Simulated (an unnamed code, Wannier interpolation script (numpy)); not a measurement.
# TiAg: Hall response at cheaper and tighter settings, part 2 of 3

Cheaper and tighter settings are run for TiAg. Which results move, and what do they cost?

unnamed code; PBEsol, plane waves, spinors with spin–orbit coupling; Wannier interpolation.

So far. Step 5 (The state with spin–orbit coupling, the unnamed code): Against the run before, the free energy moves by -212 meV an atom.

### Step 7. Berry-phase sums

Level of this step: Wannier interpolation of PBEsol plane-wave DFT on spinors with spin-orbit coupling, norm-conserving fully relativistic potentials; rigid bands, intrinsic parts; majority spin along the axis (Wannier interpolation script (numpy)).

The script again builds its own model from the overlaps and sums it.

berry.in

```
seed = w
model = projections
fermi_energy = 15.47557
temperature = 300
threads = 2
electrons = 15
moments = -0.000 -0.000 0.671  -0.000 -0.000 0.073
meshes = 15 15 12  35 35 28  50 50 40
reduce_mesh = true
outer_window = 7.86 52.59
frozen_window = 7.86 18.48
subspace_iterations = 15
spread_steps = 150
start = atomic
broadening = 0.1
plane = -0.5 -0.0 -0.5  1 0 0  0 0 1
plane_points = 61
node_window = 0.2
node_mesh = 14
tight_binding_limit = true
bands_file = bands.tsv
path = 0 0 0  0 0.5 0  0.5 0.5 0  0 0 0  0 0 0.5  0 0.5 0.5
check_window = 1.5
```

Launch:

```console
$ python berry.py berry.in
```

Numbers of over 12 decimals in the logs are rounded to 6 here.

Log:

```text
Wannier interpolation of Berry-phase quantities

 bands 88, functions 36, k-points 100 (5 5 4), neighbours 6
 states in the outer window: 61 to 71; frozen: 19 to 24
 subspace: Omega_I = 28.6031 A^2 after 15 iterations; least singular value of the projections 5.51e-02; spread descent 45 steps; share on the trial orbitals 0.9896
 total spread 46.5521 A^2
   n      centre (A)                     spread (A^2)
   1    1.4510    1.4510    2.0385     1.8122
   2    1.4510    1.4510    2.0385     1.8155
   3    1.4510    1.4510    2.0385     2.1777
   4    1.4510    1.4510    2.0385     2.1864
   5    1.4510    1.4510    2.0385     2.2052
   6    1.4510    1.4510    2.0385     2.2249
[...]
sums are averaged over 16 operations of the point group (8 with time reversal)
 Fermi level of the model for 15 electrons at 300 K: 15.5359 eV (+60 meV from the typed one)

 bands on the path within 1.5 eV of the Fermi level: miss against the run's own, r.m.s. 14.9 meV, largest 110 meV (930 levels)
 model ready after 12 s

 anomalous Hall conductivity at the Fermi level (S/cm)
   mesh            T = 0: yz          zx          xy    |  T: yz          zx          xy       seconds   points summed
   15   15   12          0.0         0.0        96.7  |         0.0         0.0        93.1       3.7      2700
   35   35   28          0.0         0.0       -66.0  |         0.0         0.0        21.7       5.0      4000
   50   50   40          0.0         0.0      -459.1  |         0.0         0.0       -47.1      15.3     12600
 mesh 15 15 12: spin Hall z:xy x:yz y:zx     -17.3     431.1     103.3; orbital    2581.2    2598.9    2110.3; Nernst   0.000   0.000   1.329
 mesh 35 35 28: spin Hall z:xy x:yz y:zx     -13.3     282.9     242.1; orbital    2614.4    2708.8    2126.7; Nernst   0.000   0.000   0.782
 mesh 50 50 40: spin Hall z:xy x:yz y:zx     -13.0     262.2     217.9; orbital    2567.8    2718.7    2188.7; Nernst   0.000   0.000  -0.032
 without the off-diagonal position elements, mesh 35 35 28, at T:         0.0         0.0        22.3
 largest part removed by the averaging on the shifted mesh 15 15 12 (noise of model and mesh): ahc 11, shc 169, ohc 50

 at the Fermi level, T = 300 K: states below 14.996, density of states 2.072 /eV a cell
 anomalous Nernst conductivity yz zx xy (A/(m K)):     0.000     0.000    -0.032
 plasma energies xx yy zz (eV):    5.442    5.442    5.093
 spin moment of the model (muB):    0.000    0.000    0.949
 orbital moment about the atoms (muB):   0.0000   0.0000  -0.0122
 spin Hall conductivity ((hbar/e) S/cm); rows current, columns field
   x         0.0        0.0        0.0
             0.0        0.0      262.2
             0.0     -217.9        0.0
   y         0.0        0.0     -262.2
             0.0        0.0        0.0
           217.9        0.0        0.0
   z         0.0      -13.0        0.0
            13.0        0.0        0.0
             0.0        0.0        0.0
 orbital (atom-centred) Hall conductivity ((hbar/e) S/cm); rows current, columns field
   x         0.0        0.0        0.0
             0.0        0.0     2718.7
             0.0    -2188.7        0.0
   y         0.0        0.0    -2718.7
             0.0        0.0        0.0
          2188.7        0.0        0.0
   z         0.0     2567.8        0.0
         -2567.8        0.0        0.0
             0.0        0.0        0.0
[...]
curvature map on 61 x 61 points: largest |Omega| x y z (A^2)       45.9        0.0       11.9

 touching points of neighbouring bands within 0.2 eV: 40 found (11 s; the search isn't exhaustive)
    k (fractional)              lower band  E-EF (eV)  Chern number
   0.0129   0.0129   0.0777       15       0.093 line or unresolved
  -0.2642  -0.2862   0.0000       13       0.152 line or unresolved
  -0.0377  -0.0377  -0.0740       15       0.119 line or unresolved
  -0.2396  -0.2417  -0.1839       14      -0.081 line or unresolved
   0.2522   0.3093   0.0000       13       0.135 line or unresolved
   0.3093   0.2522   0.0000       13       0.135 line or unresolved
   0.1583  -0.4136  -0.5000       15      -0.099 line or unresolved
  -0.4136   0.1583  -0.5000       15      -0.099 line or unresolved
  -0.1860  -0.4023   0.0001       16       0.181 line or unresolved
  -0.4023  -0.1860   0.0001       16       0.181 line or unresolved
  -0.4265   0.1673   0.0000       15      -0.078 line or unresolved
   0.1673  -0.4265   0.0000       15      -0.078 line or unresolved
  -0.4164   0.1628   0.0000       16       0.024 line or unresolved
   0.1628  -0.4164   0.0000       16       0.024 line or unresolved
  -0.0272   0.0272  -0.0760       15       0.105 line or unresolved
   0.0271  -0.0271  -0.0760       15       0.105 line or unresolved
   0.4209   0.1795   0.0000       15      -0.008 line or unresolved
   0.1795   0.4209   0.0000       15      -0.008 line or unresolved
   0.2522  -0.3092   0.0000       13       0.135 line or unresolved
  -0.3092   0.2522   0.0000       13       0.135 line or unresolved
  -0.4267  -0.1668   0.0000       15      -0.081 line or unresolved
  -0.1668  -0.4267   0.0000       15      -0.081 line or unresolved
   0.0278   0.0278  -0.0759       15       0.105 line or unresolved
  -0.0342  -0.0342   0.0748       15       0.113 line or unresolved
   0.4022   0.1862  -0.0052       16       0.183 line or unresolved
   0.1862   0.4022  -0.0052       16       0.183 line or unresolved
  -0.2424  -0.2390  -0.1839       14      -0.081 line or unresolved
  -0.1880   0.4162  -0.0991       15       0.048 line or unresolved
   0.4162  -0.1880  -0.0991       15       0.048 line or unresolved
   0.3032  -0.2543   0.0000       13       0.139 line or unresolved
  -0.2543   0.3032   0.0000       13       0.139 line or unresolved
  -0.1939  -0.2049   0.0000       14       0.041 line or unresolved
  -0.3135  -0.2514   0.0000       13       0.134 line or unresolved
  -0.2514  -0.3135   0.0000       13       0.134 line or unresolved
  -0.1259   0.2186   0.0000       14      -0.024 line or unresolved
   0.2186  -0.1259   0.0000       14      -0.024 line or unresolved
  -0.2274  -0.2542   0.1839       14      -0.084 line or unresolved
   0.2549   0.2267   0.1839       14      -0.084 line or unresolved
   0.2267   0.2549   0.1839       14      -0.084 line or unresolved
   0.2376  -0.2437   0.1839       14      -0.081 line or unresolved

 done after 55 s
```

The job ended after 56 s (2 threads of Arm Neoverse V2, shared host; peak memory 0.43 GiB; 85 s of CPU time).

Counting electrons on the dense mesh moves the Fermi energy by +60 meV from the typed one; the mesh and smearing of the self-consistent run and the miss of the model all enter. All sums of the script use the moved value.

The model follows the run's bands within 1.5 eV of the Fermi energy to 15 meV r.m.s. and 110 meV at worst, inside the 50 and 400 meV that were set as limits.

On the meshes from coarse to fine the Hall conductivity along the spin axis at 300 K reads 93, 22 and -47 S/cm. The last step changes it by about 146 %, so the sum is not converged.

On the meshes from coarse to fine the spin Hall component z:xy at 300 K reads -17, -13 and -13 (hbar/e) S/cm. The value is small.

### Step 8. SCF on spinors, the unnamed code

The chain is run anew with the cutoff, the self-consistent mesh, the Wannier mesh and the top of the frozen window raised together, so their effects aren't told apart.

Starting order: parallel moments, majority spin along (0.00, 0.00, 1.00).

input.yaml

```yaml
crystal:
  lattice:
    - [2.902, 0.0, 0.0]
    - [0.0, 2.902, 0.0]
    - [0.0, 0.0, 4.077]
  atoms:
    - { symbol: Ti, position: [0.5, 0.5, 0.5], spin: 1.0, spin_axis: [0.0, 0.0, 1.0] }
    - { symbol: Ag, position: [0.0, 0.0, 0.0] }
kpoints:
  mp_grid: { grid: [9, 9, 7] }
  band_path:
    path:
      - [0.0, 0.0, 0.0]
      - [0.0, 0.5, 0.0]
      - [0.5, 0.5, 0.0]
      - [0.0, 0.0, 0.0]
      - [0.0, 0.0, 0.5]
      - [0.0, 0.5, 0.5]
    npoints: 15
scf:
  occupations: { method: fermi_dirac, width: 0.05 }
  n_extra_bands: 23
  max_iter: 120
hamiltonian:
  xc: pbesol
  pseudopotentials: { kind: nc_fr }
magnetization:
  noncollinear: true
  spin_orbit: true
basis:
  ecutwfc: 1140.0
output:
  write_bands: true
  eigenvalues: true
checkpoint:
  write: ck
```

Launch:

```console
$ dft run input.yaml --threads 2 --pin off --max-ram 5120MiB --backend cpu --events-out ev --progress --plain --runs-dir out
```

Log:

```text
[...]
Crystal: 2 atoms, lattice volume = 34.335 Å³
Basis set: ecut = 1140 eV, 2983 PW (Γ)
Bands: 54, of which v1, the nominal top of the filled ones, is band 31 counted from 1 (30 counted from 0)
Symmetry: 8 space group operations + 8 with time reversal
[...]
k-points: 60 of 567 (time reversal used)
[...]
k-point 0: bands = [... 27 lower, 11.7235, 14.4932, 15.1452, 15.4176, 15.6226, 17.3567, 17.5057, 17.5090, ... 19 higher]
  k-point 1: bands = [... 27 lower, 11.7290, 14.4368, 14.7457, 15.1430, 15.3640, 16.8635, 17.1170, 17.3817, ... 19 higher]
  k-point 2: bands = [... 27 lower, 11.7418, 13.5138, 13.7839, 14.3095, 15.2438, 16.2964, 16.6985, 17.1129, ... 19 higher]
  k-point 59: bands = [... 27 lower, 13.7965, 14.1898, 14.4426, 14.5334, 14.8040, 17.0151, 17.5081, 18.2646, ... 19 higher]
[key lines of the parts left out:]
SCF converged after 15 iterations
Magnetization: |M| = 0.6866 μB,  M = (+0.0000, -0.0000, +0.6866) μB
Free energy (F): -5827.974778 eV
Fermi energy:    15.467061 eV
```

Elapsed: 86 s, on 2 threads; peak memory 0.84 GiB; 2.9 min of CPU time.

This step gave:

| Quantity | Value |
| --- | --- |
| Fermi energy | 15.47 eV |
| magnetization | 0.6866 μB |

The run ends ferromagnetic, in the typed pattern.

Against the run before, the free energy moves by -61 meV an atom.

### Step 9. Overlaps and projections

The Wannier step is made anew for this run.

Trial orbitals: Ti 4s, Ti 4p, Ti 3d, Ag 5s, Ag 5p and Ag 4d (36 spinor functions). The windows are counted from the Fermi energy of the run before: outer to 37.4 eV above it, frozen to 4.0 eV.

input.yaml, the sections that differ from step 8:

```yaml
kpoints:
  mp_grid: { grid: [9, 9, 7] }
checkpoint:
  read: ck
  post_process_only: true
output:
  wannier:
    kmesh: [6, 6, 4]
    projections:
      - { species: Ti, l: s, shell: 4 }
      - { species: Ti, l: p, shell: 4 }
      - { species: Ti, l: d, shell: 3 }
      - { species: Ag, l: s, shell: 5 }
      - { species: Ag, l: p, shell: 5 }
      - { species: Ag, l: d, shell: 4 }
    seedname: w
    disentanglement:
      window: [7.92, 52.85]
      frozen_window: [7.92, 19.47]
      conv_tol: 1.0e-07
      mix: 1.0
    minimise: true
    conv_tol: 1.0e-05
    max_iter: 1500
    write_tb: true
    ahc: { kmesh: [18, 18, 12], sigma_tolerance_s_per_cm: 50.0 }
# crystal, scf, hamiltonian, magnetization, basis: as in step 8
```

Log:

```text
[...]
Ti: the file doesn't list 4p, so it is added from the neutral free atom
Ag: the file doesn't list 5p, so it is added from the neutral free atom
[...]
Crystal: 2 atoms, lattice volume = 34.335 Å³
Basis set: ecut = 1140 eV, 2983 PW (Γ)
Bands: 54, of which v1, the nominal top of the filled ones, is band 31 counted from 1 (30 counted from 0)
Symmetry: 8 space group operations + 8 with time reversal
[...]
k-point 0: bands = [... 27 lower, 11.7235, 14.4932, 15.1452, 15.4176, 15.6226, 17.3567, 17.5057, 17.5090, ... 19 higher]
  k-point 1: bands = [... 27 lower, 11.7290, 14.4368, 14.7457, 15.1430, 15.3640, 16.8635, 17.1170, 17.3817, ... 19 higher]
  k-point 2: bands = [... 27 lower, 11.7418, 13.5138, 13.7839, 14.3095, 15.2438, 16.2964, 16.6985, 17.1129, ... 19 higher]
  k-point 59: bands = [... 27 lower, 13.7965, 14.1898, 14.4426, 14.5334, 14.8040, 17.0151, 17.5081, 18.2646, ... 19 higher]
[...]
[key lines of the parts left out:]
Magnetization: |M| = 0.6866 μB,  M = (-0.0000, -0.0000, +0.6866) μB
Free energy (F): -5827.974778 eV
Fermi energy:    15.467061 eV
```

Wall time 4.5 min (2 threads); peak memory 2.4 GiB.

Read from the output:

```yaml
gauge_invariant_spread: 28.77 Å²
total_spread: 36.53 Å²
line_searches_of_the_spread: 69
subspace_iterations: 74
mean_miss_of_frozen_states_between_mesh_points: 0.003795 eV
```

The run warns that some states missed the solver's threshold; the test on the path below shows whether that reached the model.

(Part 2 of 3 ends here.)

[Logs and program files are shortened in this print: banners, set-up blocks, solver, clock and traceback lines can be left out without a mark of their own.]

[Logs are printed without paths, hosts, clocks, repeated set-up lines and the standing remarks that a program may print on its own settings, such as how far it seeks lower states.]

[Hosts, paths, dates, database ids (printed as entryN), source tags and the programs' standing remarks are cut or masked in the printed files.]

[Where a cell is said to come from a database of computed structures, the database is the Materials Project.]

[Lattice constants of own cells that a recipe calls measured were typed without a cited source.]
